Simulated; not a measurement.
Related calculations, starting from KBaLaWO6 (F-43m).

The structure is cubic, space group F-43m (No. 216). Conventional cell: a = 8.689 Å, b = 8.689 Å, c = 8.689 Å, α = 90.00°, β = 90.00°, γ = 90.00°. Nearest to K lie 12 O at 3.08 Å. Nearest to Ba lie 12 O at 3.08 Å. Nearest to La lie 6 O at 2.39 Å. Nearest to W lie 6 O at 1.96 Å. Nearest to O lie 1 W at 1.96 Å and 1 La at 2.39 Å and 2 K at 3.08 Å and 2 Ba at 3.08 Å. Farther neighbours and most contacts between anions are not listed.

```yaml
crystal:
  lattice:
    - [0.00000, 4.34455, 4.34455]
    - [4.34455, 0.00000, 4.34455]
    - [4.34455, 4.34455, 0.00000]
  atoms:
    - { symbol: K, position: [0.25000, 0.25000, 0.25000] }
    - { symbol: Ba, position: [0.75000, 0.75000, 0.75000] }
    - { symbol: La, position: [0.00000, 0.00000, 0.00000] }
    - { symbol: W, position: [0.50000, 0.50000, 0.50000] }
    - { symbol: O, position: [0.72549, 0.27451, 0.27451] }
    - { symbol: O, position: [0.27451, 0.72549, 0.72549] }
    - { symbol: O, position: [0.72549, 0.72549, 0.27451] }
    - { symbol: O, position: [0.27451, 0.27451, 0.72549] }
    - { symbol: O, position: [0.27451, 0.72549, 0.27451] }
    - { symbol: O, position: [0.72549, 0.27451, 0.72549] }
```

The cell and positions are those that the Materials Project relaxed with its own functionals (PBE, PBE+U or r2SCAN), kept fixed. Spin-orbit coupling is left out unless a run names it.

Gaps on one mesh (2×2×2 mesh, 684 empty bands, screening to 150 eV, PAW set soft_1 files) as the start is changed. Program: an electronic-structure code.

```
                         run  exact-exchange fraction  start gap (eV)  G0W0 gap (eV)
                         PBE                        0           2.468          3.641
 PBE with 5 % exact exchange                     0.05           2.867          3.810
PBE with 30 % exact exchange                      0.3           4.972          4.536
PBE with 60 % exact exchange                      0.6           7.719          5.217
PBE with 90 % exact exchange                      0.9          10.677          5.755
```

Question: Fit the last column against the exact-exchange fraction by a straight line and predict the withheld run, PBE with 10 % exact exchange (exact-exchange fraction = 0.1). How good is the prediction?

Least squares: the means are x = 0.37 and y = 4.592 eV; Σ(x − x̄)(y − ȳ) = 1.366 and Σ(x − x̄)² = 0.578, so the slope is 2.364.

G0W0: 3.717 +2.3641 x eV, with an r.m.s. residual of 0.081 eV. It predicts 3.953 eV; the run gave 3.970 eV, a miss of +0.017 eV, 1 % of the range of the series. The miss is well under the scatter of the fit, which is partly luck.

With all rows in place the slope between neighbours lies between +1.793 and +3.382, so the series is no line and its intercept is not to be trusted.

The start's gap rises by 9.09 eV per unit and the G0W0 gap by 2.36 eV, 26 % of it: G0W0 removes part of the dependence on its start, not all.

Limits: not at the basis limit; f levels unsure; no spin-orbit coupling; coarse k mesh.

Measured cost of this study's runs, whether or not they are used above (G0W0, KBaLaWO6, 10 atoms, k-mesh 2×2×2, cutoff 420 eV, 684 empty bands, screening cutoff 150 eV, contour deformation), all on 1 × NVIDIA H100 80GB HBM3 (shared by up to 6 runs) with 2 threads of AMD EPYC 7R13 (Zen 3), shared host:

| level | runs | wall time |
| --- | --- | --- |
| PBE | 1 | 9.5 s |
| PBE-type hybrid | 5 | 37 to 55 s each |

[Paths, hosts, dates, memory and timing lines, banners, echoed tables and standing remarks are left out of the program output.]

[Logs are printed without paths, hosts, clocks, repeated set-up lines and the standing remarks that a program may print on its own settings, such as how far it seeks lower states.]

[Runs of the session that timed out or met a known fault of the program may be left out.]

[Cells called generated may have been cut or substituted from an entry of the Crystallography Open Database or the Materials Project.]

[Hosts, paths, dates, database ids (printed as entryN), source tags and the programs' standing remarks are cut or masked in the printed files.]
